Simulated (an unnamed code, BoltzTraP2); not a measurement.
# Band extrema and thermoelectric coefficients of BaTe

Wanted: the gap, valleys, effective masses and constant-relaxation-time transport of BaTe.

Program: the unnamed code. Level of theory: DFT LDA, scalar-relativistic, plane waves, PAW. Results are calculated unless marked as measured.

### 1. The structure

Symmetry: Pm-3m, No. 221, cubic system. The conventional cell has a = 4.262 Å, b = 4.262 Å, c = 4.262 Å, α = 90.00°, β = 90.00°, γ = 90.00°. Nearest to Ba lie 8 Te at 3.69 Å. Nearest to Te lie 8 Ba at 3.69 Å. Farther neighbours and most contacts between anions are not listed.

### 2. A first look on a coarse mesh

A coarse mesh with broad smearing shows cheaply whether there is a gap and how far the cell is from rest. The later settings follow from it.

The input, input.yaml:

```yaml
crystal:
  lattice:
    - [4.262466, 0.0, 0.0]
    - [0.0, 4.262466, 0.0]
    - [0.0, 0.0, 4.262466]
  atoms:
    - { symbol: Ba, position: [0.0, 0.0, 0.0] }
    - { symbol: Te, position: [0.5, 0.5, 0.5] }
kpoints:
  mp_grid: { grid: [4, 4, 4] }
hamiltonian:
  xc: lda
scf:
  occupations: { method: gaussian, width: 0.1 }
output:
  forces: true
  stress: true
  eigenvalues: true
```

The run is started by

```sh
$ dft run input.yaml --threads 2 --pin off --max-ram 5120MiB --backend cpu --events-out ev --progress --plain --runs-dir out
```

Numbers of over 12 decimals in the logs are rounded to 6 here.

What it wrote:

```text
Engine: dft, aarch64-unknown-linux-gnu
Pseudopotentials: kind: paw
Pseudopotential: Ba, paw, valence charge 10, recommended cutoff 420 eV (normal), Ba.paw
Pseudopotential: Te, paw, valence charge 16, recommended cutoff 420 eV (normal), Te.paw
Functional definition: SPW92
  exchange = slater_x
  correlation = pw_c
Crystal: 2 atoms, lattice volume = 77.443 Å³
Basis set: ecut = 420 eV, 1503 PW (Γ)
Bands: 17, of which v1, the nominal top of the filled ones, is band 13 counted from 1 (12 counted from 0)
Symmetry: 48 space group operations
Space group: Pm-3m (ITA 221), of the structure as read, at distance tolerance 4.3e-5 Å
k-points: 10 of 64
Non-local potential: Ba, projectors of the file, l = 0: 3, l = 1: 2, l = 2: 2, l = 3: 2
Non-local potential: Te, projectors of the file, l = 0: 2, l = 1: 2, l = 2: 2, l = 3: 2
PAW form: soft (Blöchl's): semilocal exchange-correlation on the pseudo side does not see the compensation charge
PAW frozen core: Ba, regenerated for the run's functional, and the local potential with it (the file was generated under x = pbe(κ = 0.804, μ = 0.219515), c = pbe(β = 0.066725))
PAW frozen core: Te, regenerated for the run's functional, and the local potential with it (the file was generated under x = pbe(κ = 0.804, μ = 0.219515), c = pbe(β = 0.066725))
PAW one-centre angular grid: Ba, 194 points (default); XC on 64 Gauss nodes
PAW one-centre angular grid: Te, 590 points (default); XC on 64 Gauss nodes
Initial density: superposition of atomic densities (neutral atoms: chi_scale 0, normalization atom), corrected by the library's trained network
Initial wavefunctions: pseudopotential atomic-orbital guess
Functional: x = slater, c = lda
SCF iter   1: F=—  HF=-12610.061527 eV  |F-HF|=—  |Δ(HF+E_count)|=         —  Δρ=3.97e-3  dr2=4.86e-3  ethr=1.77e-3  ⟨swp⟩=9.1  Hψ=1092  notcnv=0
preconditioner: auto → Resta (q_TF=auto, 2.275 Å⁻¹)  ε∞=3.1  [insulator: Δε(μ)=0.776 eV  Ē_g=10.978 eV  σ=0.100 eV  W_gap=1.00  n_scr=18 (ndim 8)  ℏωp=15.8 eV  f_vac=0.000  D(μ)=0.00/eV (n_scr^D=0)  ε∞_Penn≈3.1]
SCF iter   2: F=—  HF=-12610.060838 eV  |F-HF|=—  |Δ(HF+E_count)|=   6.89e-4  Δρ=1.97e-3  dr2=1.15e-3  ethr=1.87e-5  ⟨swp⟩=2.8  Hψ=378  notcnv=0
SCF iter   3: F=—  HF=-12610.060981 eV  |F-HF|=—  |Δ(HF+E_count)|=   1.43e-4  Δρ=3.03e-4  dr2=5.62e-5  ethr=4.43e-6  ⟨swp⟩=2.3  Hψ=309  notcnv=0
SCF iter   4: F=—  HF=-12610.060987 eV  |F-HF|=—  |Δ(HF+E_count)|=   5.78e-6  Δρ=7.86e-5  dr2=7.90e-6  ethr=2.16e-7  ⟨swp⟩=2.0  Hψ=300  notcnv=0
SCF iter   5: F=—  HF=-12610.060986 eV  |F-HF|=—  |Δ(HF+E_count)|=   1.19e-6  Δρ=1.81e-5  dr2=5.38e-7  ethr=3.04e-8  ⟨swp⟩=2.3  Hψ=229  notcnv=0
SCF iter   6: F=-12610.060986 eV  HF=-12610.060986 eV  |F-HF|=1.35e-9  |Δ(HF+E_count)|=   1.14e-7  Δρ=2.84e-6  dr2=8.11e-9  ethr=3.85e-10  ⟨swp⟩=7.6  Hψ=997  notcnv=0
SCF 1 converged in 6 iterations: F = -12610.060986 eV  dr2 = 8.11e-9
  greatest PAW one-centre occupation: 0.999 electrons in one spin orbital (limit 2), on the Te atom at site 1 (counted from 0), in its partial waves of l = 2
SCF converged after 6 iterations
Free energy (F): -12610.060986 eV
Harris-Foulkes:  -12610.060986 eV  (|F-HF|=1.35e-9)
Internal energy: -12610.060986 eV  (E = F + TS)
E sigma→0 (E₀):  -12610.060986 eV
Fermi energy:    8.475433 eV
--- Per-component energies (eV) ---
  E_band       = -308.306543
  E_kinetic    = 350.131307
  E_local      = -1684.842500  (includes V_loc(G=0)·N_el)
  E_nonlocal   = -244.528456
  E_hartree    = 967.284715
  E_xc         = -291.164435
  E_vxc        = -241.317818  (∫ρ·V_xc dr)
  E_paw        = -9568.296806  (= ΣΔE_a)
  E_vpaw       = -422.320426  (= ΣTr[D̂ρ^β])
  E_aug_tail   = -0.000220  (compensation charges beyond the density's cutoff)
  E_ewald      = -2139.605768
  E_core_change = 0.961177  (= ΣΔE_core)
  E_smearing   = -0.000000  (= −TS)
  E_closure    = -0.000000  (closes the sum)
  Σ components = -12610.060986   (vs F -12610.060986, Δ=0.00e0)
--- Forces (eV/Å), atoms counted from 1 ---
  atom   1  Ba    -0.00000000     0.00000000     0.00000000
  atom   2  Te     0.00000000    -0.00000000    -0.00000000
  max |Σ_I F_I| component: 5.85e-30 eV/Å
--- Stress (GPa, compression-positive) ---
       -3.200482       0.000000       0.000000
        0.000000      -3.200482       0.000000
       -0.000000       0.000000      -3.200482
  P = ⅓ Tr σ = -3.2005 GPa (-32.005 kbar)
--- Band table (eV; the first three rows and the last of 10) ---
  k-point 0: bands = [... 9 lower, -2.2941, 7.7517, 7.7517, 7.7517, 8.8478, 8.8478, 10.2727, 12.6838]
  k-point 1: bands = [... 9 lower, -1.9185, 5.8445, 7.5172, 7.5172, 9.1651, 10.3637, 12.1109, 12.8576]
  k-point 2: bands = [... 9 lower, -1.5492, 4.7468, 7.2880, 7.2880, 9.6212, 12.4209, 12.8940, 12.9975]
  k-point 9: bands = [... 9 lower, -1.3899, 5.2622, 5.2622, 5.2622, 12.7322, 12.7322, 12.7322, 14.3872]
```

Run time: 1.2 s. Hardware: 2 threads of Arm Neoverse V1, shared host; peak memory 0.3 GiB; 1.8 s of CPU time.

In the SCF lines HF is the Harris–Foulkes energy and dr2 the Hartree energy of the density residual, in eV; the loop may stop once dr2 is under the threshold and the program's other checks hold. Hψ counts applications of the Hamiltonian.

A gap read on the k-mesh alone can miss the band edges.

This step gave:

```yaml
free_energy: -12610.0610 eV
pressure: -3.200 GPa
energy_per_atom: -6305.0305 eV
volume_per_atom: 38.72 Å³
vbm_k: 0, -0.5, -0.5
cbm_k: 0, 0, 0
gap_on_the_ground_state_mesh: 0.7500 eV
direct_gap_on_the_ground_state_mesh: 0.9164 eV
```

The cell starts stretched (-3.2 GPa), and the mesh shows a gap of 0.75 eV.

### 3. Relaxation, k-mesh 6×6×6

Gaps and masses hang on the geometry, which is therefore relaxed at this level first.

input.yaml, the sections that differ from step 2:

```yaml
kpoints:
  mp_grid: { grid: [6, 6, 6] }
scf:
  occupations: { method: gaussian, width: 0.02 }
output:
  forces: true
  stress: true
  eigenvalues: true
  write_density: true
  write_potential: true
  elf: true
  volumetric_format: npy
relax:
  adjacent_minimum: "off"
  f_tol: 0.005
  max_steps: 80
  cell: { stress_tol: 0.05 }
# crystal, hamiltonian: as in step 2
```

What it wrote:

```text
[...]
Crystal: 2 atoms, lattice volume = 77.443 Å³
Basis set: ecut = 420 eV, 1503 PW (Γ)
Bands: 17, of which v1, the nominal top of the filled ones, is band 13 counted from 1 (12 counted from 0)
Symmetry: 48 space group operations
[...]
k-points: 20 of 216
[...]
SCF iter   1: F=—  HF=-12610.097091 eV  |F-HF|=—  |Δ(HF+E_count)|=         —  Δρ=3.97e-3  dr2=4.48e-3  ethr=1.77e-3  ⟨swp⟩=9.9  Hψ=2278  notcnv=0
[...]
SCF iter   7: F=-12610.096849 eV  HF=-12610.096849 eV  |F-HF|=1.79e-9  |Δ(HF+E_count)|=   4.60e-8  Δρ=1.07e-6  dr2=2.20e-9  ethr=3.85e-10  ⟨swp⟩=9.5  Hψ=2499  notcnv=0
SCF 1 converged in 7 iterations: F = -12610.096849 eV  dr2 = 2.20e-9
[...]
relax step   1: F+E_penalty+E_count = -12610.09684928 eV  Δ(F+E_penalty+E_count) = +0.000e0 eV  max|allowed force component| = 1.538e-29 eV/Å  Δτ_max = 0.0000 Å  P = -3.314 GPa  Ω = 77.443 Å³  (7 SCF iters, dr2 threshold 1.00e-7 eV, accepted)
Crystal: 2 atoms, lattice volume = 70.870 Å³
Basis set: ecut = 420 eV, 1357 PW (Γ)
[...]
iter 1 solved again at ethr=5.47e-5 eV; its pass at ethr=3.10e-3 eV (dr2=1.42e-2 eV) is discarded
[...]
SCF iter   5: F=-12610.182548 eV  HF=-12610.182548 eV  |F-HF|=5.04e-9  |Δ(HF+E_count)|=   4.87e-7  Δρ=1.12e-5  dr2=7.90e-8  ethr=7.69e-10  ⟨swp⟩=9.8  Hψ=3059  notcnv=0
SCF 2 converged in 5 iterations: F = -12610.182548 eV  dr2 = 7.90e-8
relax step   2: F+E_penalty+E_count = -12610.18254757 eV  Δ(F+E_penalty+E_count) = -8.570e-2 eV  max|allowed force component| = 1.545e-30 eV/Å  Δτ_max = 0.0000 Å  P = -0.604 GPa  Ω = 70.870 Å³  energy of the carried Pulay correction = +6.407e-4 eV  (5 SCF iters, dr2 threshold 2.00e-7 eV, accepted)
Crystal: 2 atoms, lattice volume = 69.556 Å³
[...]
SCF iter   5: F=-12610.184704 eV  HF=-12610.184704 eV  |F-HF|=6.20e-10  |Δ(HF+E_count)|=   1.26e-8  Δρ=2.38e-6  dr2=4.12e-9  ethr=7.69e-10  ⟨swp⟩=11.4  Hψ=2881  notcnv=0
SCF 3 converged in 5 iterations: F = -12610.184704 eV  dr2 = 4.12e-9
relax step   3: F+E_penalty+E_count = -12610.18470363 eV  Δ(F+E_penalty+E_count) = -2.156e-3 eV  max|allowed force component| = 3.123e-30 eV/Å  Δτ_max = 0.0000 Å  P = +0.123 GPa  Ω = 69.556 Å³  energy of the carried Pulay correction = +7.757e-4 eV  (5 SCF iters, dr2 threshold 2.00e-7 eV, accepted)
[...]
relax step   4: F+E_penalty+E_count = -12610.18476386 eV  Δ(F+E_penalty+E_count) = -6.024e-5 eV  max|allowed force component| = 1.643e-30 eV/Å  Δτ_max = 0.0000 Å  P = +0.002 GPa  Ω = 69.766 Å³  energy of the carried Pulay correction = +7.540e-4 eV  (4 SCF iters, dr2 threshold 3.80e-8 eV, accepted)
[...]
SCF iter   1: F=—  HF=-12610.184088 eV  |F-HF|=—  |Δ(HF+E_count)|=         —  Δρ=6.81e-5  dr2=4.93e-7  ethr=7.93e-7  ⟨swp⟩=3.1  Hψ=3235  notcnv=0
eigensolver tolerance schedule: the retry pair's looser diagonalisation over-reported the residual by 417.10 of it (diagonalisation noise at 0.12 of the residual, at the tolerance the schedule requests for it); recorded, not acted on — ethr = c·dr2/N_el stays at c = 1.0e-1
[...]
SCF iter   2: F=—  HF=-12610.184087 eV  |F-HF|=—  |Δ(HF+E_count)|=   1.35e-6  Δρ=3.41e-5  dr2=1.48e-7  ethr=1.90e-9  ⟨swp⟩=2.3  Hψ=630  notcnv=0
[...]
SCF iter   5: F=-12610.184087 eV  HF=-12610.184087 eV  |F-HF|=5.46e-12  |Δ(HF+E_count)|=  1.36e-10  Δρ=8.54e-8  dr2=3.42e-12  ethr=1.00e-12  ⟨swp⟩=5.2  Hψ=1970  notcnv=0
SCF 5 converged in 5 iterations: F = -12610.184087 eV  dr2 = 3.42e-12
relax step   5: F+E_penalty+E_count = -12610.18408702 eV  Δ(F+E_penalty+E_count) = +6.768e-4 eV  max|allowed force component| = 9.696e-31 eV/Å  Δτ_max = 0.0000 Å  P = -0.003 GPa  Ω = 69.766 Å³  stress off target by 2.51e-3 GPa  SCF on the basis re-selected at this cell (its energy is not comparable with the rows above)  (5 SCF iters)
basis re-selected at this cell: Δ(F+E_penalty+E_count) = +6.768e-4 eV, ΔP = -0.005 GPa vs the last step (what re-selecting the basis moved, of the pressure what is left beyond the Pulay correction that the steps carried, after the strain that the cell walked since its last selection, with what the two solves' SCF thresholds leave and, on support functions, any second-order correction that the steps lacked; it is no m [...]
SCF converged after 5 iterations
Free energy (F): -12610.184087 eV
[...]
Internal energy: -12610.184087 eV  (E = F + TS)
E sigma→0 (E₀):  -12610.184087 eV
Fermi energy:    9.658064 eV
[...]
--- Stress (GPa, compression-positive) ---
       -0.002507      -0.000000      -0.000000
       -0.000000      -0.002507      -0.000000
       -0.000000      -0.000000      -0.002507
  P = ⅓ Tr σ = -0.0025 GPa (-0.025 kbar)
--- Band table (eV; the first three rows and the last of 20) ---
  k-point 0: bands = [... 9 lower, -1.3333, 9.0646, 9.0646, 9.0646, 9.9234, 9.9234, 12.2203, 14.2706]
  k-point 1: bands = [... 9 lower, -1.0395, 7.7416, 8.9049, 8.9049, 10.0880, 10.9050, 13.3009, 14.3076]
  k-point 2: bands = [... 9 lower, -0.5192, 6.2796, 8.5945, 8.5945, 10.5085, 12.7140, 14.2110, 14.5859]
  k-point 19: bands = [... 9 lower, -0.2104, 6.1341, 6.1341, 6.1341, 14.4268, 14.4268, 14.4268, 16.4106]
--- Relaxed structure (4 steps of the walk, 4 accepted, 1 SCFs on fresh bases) ---
  F+E_penalty+E_count = -12610.18408702 eV   max|allowed force component| = 9.696e-31 eV/Å   (the final SCF, on the basis selected at the relaxed cell)
  cell:  # Å, volume = 69.7656 Å³
    - [4.116681, 0, 0]
    - [0, 4.116681, 0.0]
    - [0, 0.0, 4.116681]
  atoms:
    - { symbol: Ba, position: [0, 0, 0] }
    - { symbol: Te, position: [0.5, 0.5, 0.5] }
```

The job ended after 5.8 s (2 threads; peak memory 0.35 GiB; 11 s of CPU time).

Relaxation path:

```
step  energy less that of the first step (eV)  largest force component (eV/Å)  pressure (GPa)  volume (Å³)
   1                                   0.0000                          0.0000           -3.31        77.44
   2                                  -0.0857                          0.0000           -0.60        70.87
   3                                  -0.0879                          0.0000            0.12        69.56
   4                                  -0.0879                          0.0000            0.00        69.77
  5*                                  -0.0872                          0.0000            0.00        69.77
```

Relaxation steps marked * repeat the geometry before them on a plane-wave basis chosen anew for their cell, so energy and pressure can jump there.

The run keeps the 48 symmetry operations that it works with, so distortions that break them were not tested.

```
conventional cell, symmetrised  before  after  change
                         a (Å)   4.262  4.117  -3.4 %
                         b (Å)   4.262  4.117  -3.4 %
                         c (Å)   4.262  4.117  -3.4 %
              volume (Å³/atom)   38.72  34.88  -9.9 %
```

The relaxed structure:

```xyz
2
Lattice="4.1167 0.0000 0.0000 0.0000 4.1167 0.0000 0.0000 0.0000 4.1167" Properties=species:S:1:pos:R:3 pbc="T T T"
Ba    0.0000    0.0000    0.0000
Te    2.0583    2.0583    2.0583
```

This step gave:

* free energy: -12610.1841 eV
* pressure: -0.002507 GPa
* energy per atom: -6305.0920 eV
* volume per atom: 34.88 Å³
* gap on the ground-state mesh: 0.5309 eV
* direct gap on the ground-state mesh: 0.8588 eV

Electrostatic potential energy in the ac plane at fractional y = 0.500, with atoms of Te within 0.2 Å of it. With pseudopotentials it is smooth inside the atoms' cores, unlike the true potential.

Ten even steps from '_' (-8 eV) to '@' (45 eV), each cell a mean:
```
----------==========--------
----------------------------
------------::::::----------
--------::..______..--------
==------____::--..__..----==
====--::__::%%%%**..__::--==
====--::__++@@@@%%--__::--==
====--::__--@@@@%%::__::--==
==----::____--++::__..----==
--------::__________::------
----------::::::::----------
----------------------------
------------======----------
----------==========--------
```
Columns run along a (4.1 Å; values clipped at the 3rd and 97th percentile), rows up along c (4.1 Å). Atoms in or near the plane, at fractional coordinates: Te at (0.50, 0.50).

Valence density in the ac plane at fractional y = 0.500, with atoms of Te within 0.2 Å of it. It is the smooth field of the valence electrons, not physical close to the nuclei.

Ten steps, logarithmic in the rise over the least value, from '_' (0 e/Å³) to '@' (16 e/Å³), each cell a mean:
```
____________________________
__________........__________
______......::::::....______
______..::::------::....____
____..::--==****++==::..____
____..::==**%%%%##++--::..__
____..::==##@@@@%%**--::..__
____..::==##@@@@%%**--::..__
____..::--++####**==::....__
____....::--======--::..____
______....::::::::::....____
________............________
____________________________
____________________________
```
Columns run along a (4.1 Å), rows up along c (4.1 Å). Atoms in or near the plane, at fractional coordinates: Te at (0.50, 0.50).

ELF in the ac plane at fractional y = 0.500, with atoms of Te within 0.2 Å of it. It is the smooth field of the valence electrons, not physical close to the nuclei.

Values, 14 rows by 14 columns, each cell a mean:
```
0.02 0.02 0.06 0.11 0.19 0.23 0.26 0.26 0.25 0.22 0.16 0.10 0.04 0.02
0.03 0.05 0.14 0.28 0.44 0.51 0.54 0.54 0.53 0.49 0.38 0.24 0.09 0.04
0.06 0.12 0.35 0.56 0.69 0.69 0.65 0.64 0.67 0.69 0.66 0.52 0.24 0.10
0.10 0.20 0.51 0.69 0.69 0.61 0.54 0.53 0.56 0.63 0.71 0.66 0.38 0.16
0.13 0.28 0.61 0.69 0.58 0.47 0.32 0.27 0.38 0.50 0.63 0.69 0.49 0.22
0.15 0.32 0.63 0.64 0.50 0.31 0.09 0.05 0.15 0.38 0.56 0.67 0.53 0.25
0.15 0.33 0.63 0.61 0.45 0.20 0.03 0.09 0.05 0.27 0.53 0.64 0.54 0.26
0.15 0.33 0.64 0.63 0.47 0.25 0.04 0.03 0.09 0.32 0.54 0.65 0.54 0.26
0.14 0.29 0.62 0.68 0.56 0.44 0.25 0.20 0.31 0.47 0.61 0.69 0.51 0.23
0.11 0.24 0.56 0.70 0.65 0.56 0.47 0.45 0.50 0.58 0.69 0.69 0.44 0.19
0.07 0.14 0.40 0.61 0.70 0.68 0.63 0.61 0.64 0.69 0.69 0.56 0.28 0.11
0.04 0.07 0.21 0.40 0.56 0.62 0.64 0.63 0.63 0.61 0.51 0.35 0.14 0.06
0.02 0.03 0.07 0.14 0.24 0.29 0.33 0.33 0.32 0.28 0.20 0.12 0.05 0.02
0.01 0.02 0.04 0.07 0.11 0.14 0.15 0.15 0.15 0.13 0.10 0.06 0.03 0.02
```
Columns run along a (4.1 Å), rows up along c (4.1 Å). Atoms in or near the plane, at fractional coordinates: Te at (0.50, 0.50).

### 4. Relaxing the structure, k-mesh 10×10×10

This relaxation starts from the cell in which the run before ended, with a plane-wave basis chosen for that cell.

input.yaml, the sections that differ from step 3:

```yaml
crystal:
  lattice:
    - [4.116680739, 0.0, 0.0]
    - [0.0, 4.116680739, 0.0]
    - [0.0, 0.0, 4.116680739]
  atoms:
    - { symbol: Ba, position: [0.0, 0.0, 0.0] }
    - { symbol: Te, position: [0.5, 0.5, 0.5] }
kpoints:
  mp_grid: { grid: [10, 10, 10] }
output:
  forces: true
  stress: true
  eigenvalues: true
# hamiltonian, scf, relax: as in step 3
```

What it wrote:

```text
[...]
Crystal: 2 atoms, lattice volume = 69.766 Å³
Basis set: ecut = 420 eV, 1357 PW (Γ)
Bands: 17, of which v1, the nominal top of the filled ones, is band 13 counted from 1 (12 counted from 0)
Symmetry: 48 space group operations
[...]
k-points: 56 of 1000
[...]
k-point 55: bands = [... 9 lower, -0.2182, 6.1307, 6.1307, 6.1307, 14.4268, 14.4268, 14.4268, 16.4100]
--- Relaxed structure (1 steps of the walk, 1 accepted, 1 SCFs on fresh bases) ---
[...]
cell:  # Å, volume = 69.7656 Å³
    - [4.116680739, 0.0, 0.0]
    - [0.0, 4.116680739, 0.0]
    - [0.0, 0.0, 4.116680739]
  atoms:
    - { symbol: Ba, position: [0.0, 0.0, 0.0] }
    - { symbol: Te, position: [0.500000, 0.500000, 0.500000] }
[key lines of the parts left out:]
SCF converged after 5 iterations
Free energy (F): -12610.190722 eV
Fermi energy:    9.655605 eV
P = ⅓ Tr σ = -0.0496 GPa (-0.496 kbar)
```

Run time: 5.6 s. Hardware: 2 threads; peak memory 0.38 GiB.

Little changed from the start: no atom moved by 0.005 Å and no cell edge by 0.1 %.

Numbers from this step:

```yaml
free_energy: -12610.1907 eV
pressure: -0.04956 GPa
energy_per_atom: -6305.0954 eV
gap_on_the_ground_state_mesh: 0.5376 eV
direct_gap_on_the_ground_state_mesh: 0.8649 eV
```

For the gap on the ground-state mesh, step 3 gave 0.531 eV; this run, with k-mesh 10×10×10, gives 0.538 eV.

### 5. Tight relaxation

The runs that follow take small differences, which need a base closer to rest than an ordinary relaxation gives.

input.yaml, the sections that differ from step 4:

```yaml
scf:
  occupations: { method: fixed }
relax:
  adjacent_minimum: "off"
  f_tol: 0.001
  max_steps: 60
  cell: { stress_tol: 0.01 }
# crystal, kpoints, hamiltonian, output: as in step 4
```

What it wrote:

```text
[...]
Crystal: 2 atoms, lattice volume = 69.766 Å³
Basis set: ecut = 420 eV, 1357 PW (Γ)
Bands: 17, of which v1, the nominal top of the filled ones, is band 13 counted from 1 (12 counted from 0)
Symmetry: 48 space group operations
[...]
k-points: 56 of 1000
[...]
k-point 55: bands = [... 9 lower, -0.2029, 6.1419, 6.1419, 6.1419, 14.4485, 14.4485, 14.4485, 16.4358]
--- Relaxed structure (2 steps of the walk, 2 accepted, 1 SCFs on fresh bases) ---
[...]
cell:  # Å, volume = 69.6776 Å³
    - [4.114949, 0, 0]
    - [0, 4.114949, 0.0]
    - [0, 0.0, 4.114949]
  atoms:
    - { symbol: Ba, position: [0, 0, 0] }
    - { symbol: Te, position: [0.5, 0.5, 0.5] }
[key lines of the parts left out:]
SCF converged after 6 iterations
Free energy (F): -12610.190734 eV
Fermi energy:    9.403384 eV
P = ⅓ Tr σ = 0.0006 GPa (0.006 kbar)
```

The job ended after 7.8 s (2 threads; peak memory 0.38 GiB).

Little changed from the start: no atom moved by 0.005 Å and no cell edge by 0.1 %.

Numbers from this step:

- pressure: 5.79e-4 GPa
- volume per atom: 34.84 Å³
- gap on the ground-state mesh: 0.5344 eV
- direct gap on the ground-state mesh: 0.8614 eV

(Continued in part 2 of 4.)

[Launcher and loader lines and one remark on files are left out of these logs.]

[Logs are printed without paths, hosts, clocks, repeated set-up lines and the standing remarks that a program may print on its own settings, such as how far it seeks lower states.]

[Hosts, paths, dates, database ids (printed as entryN), source tags and the programs' standing remarks are cut or masked in the printed files.]
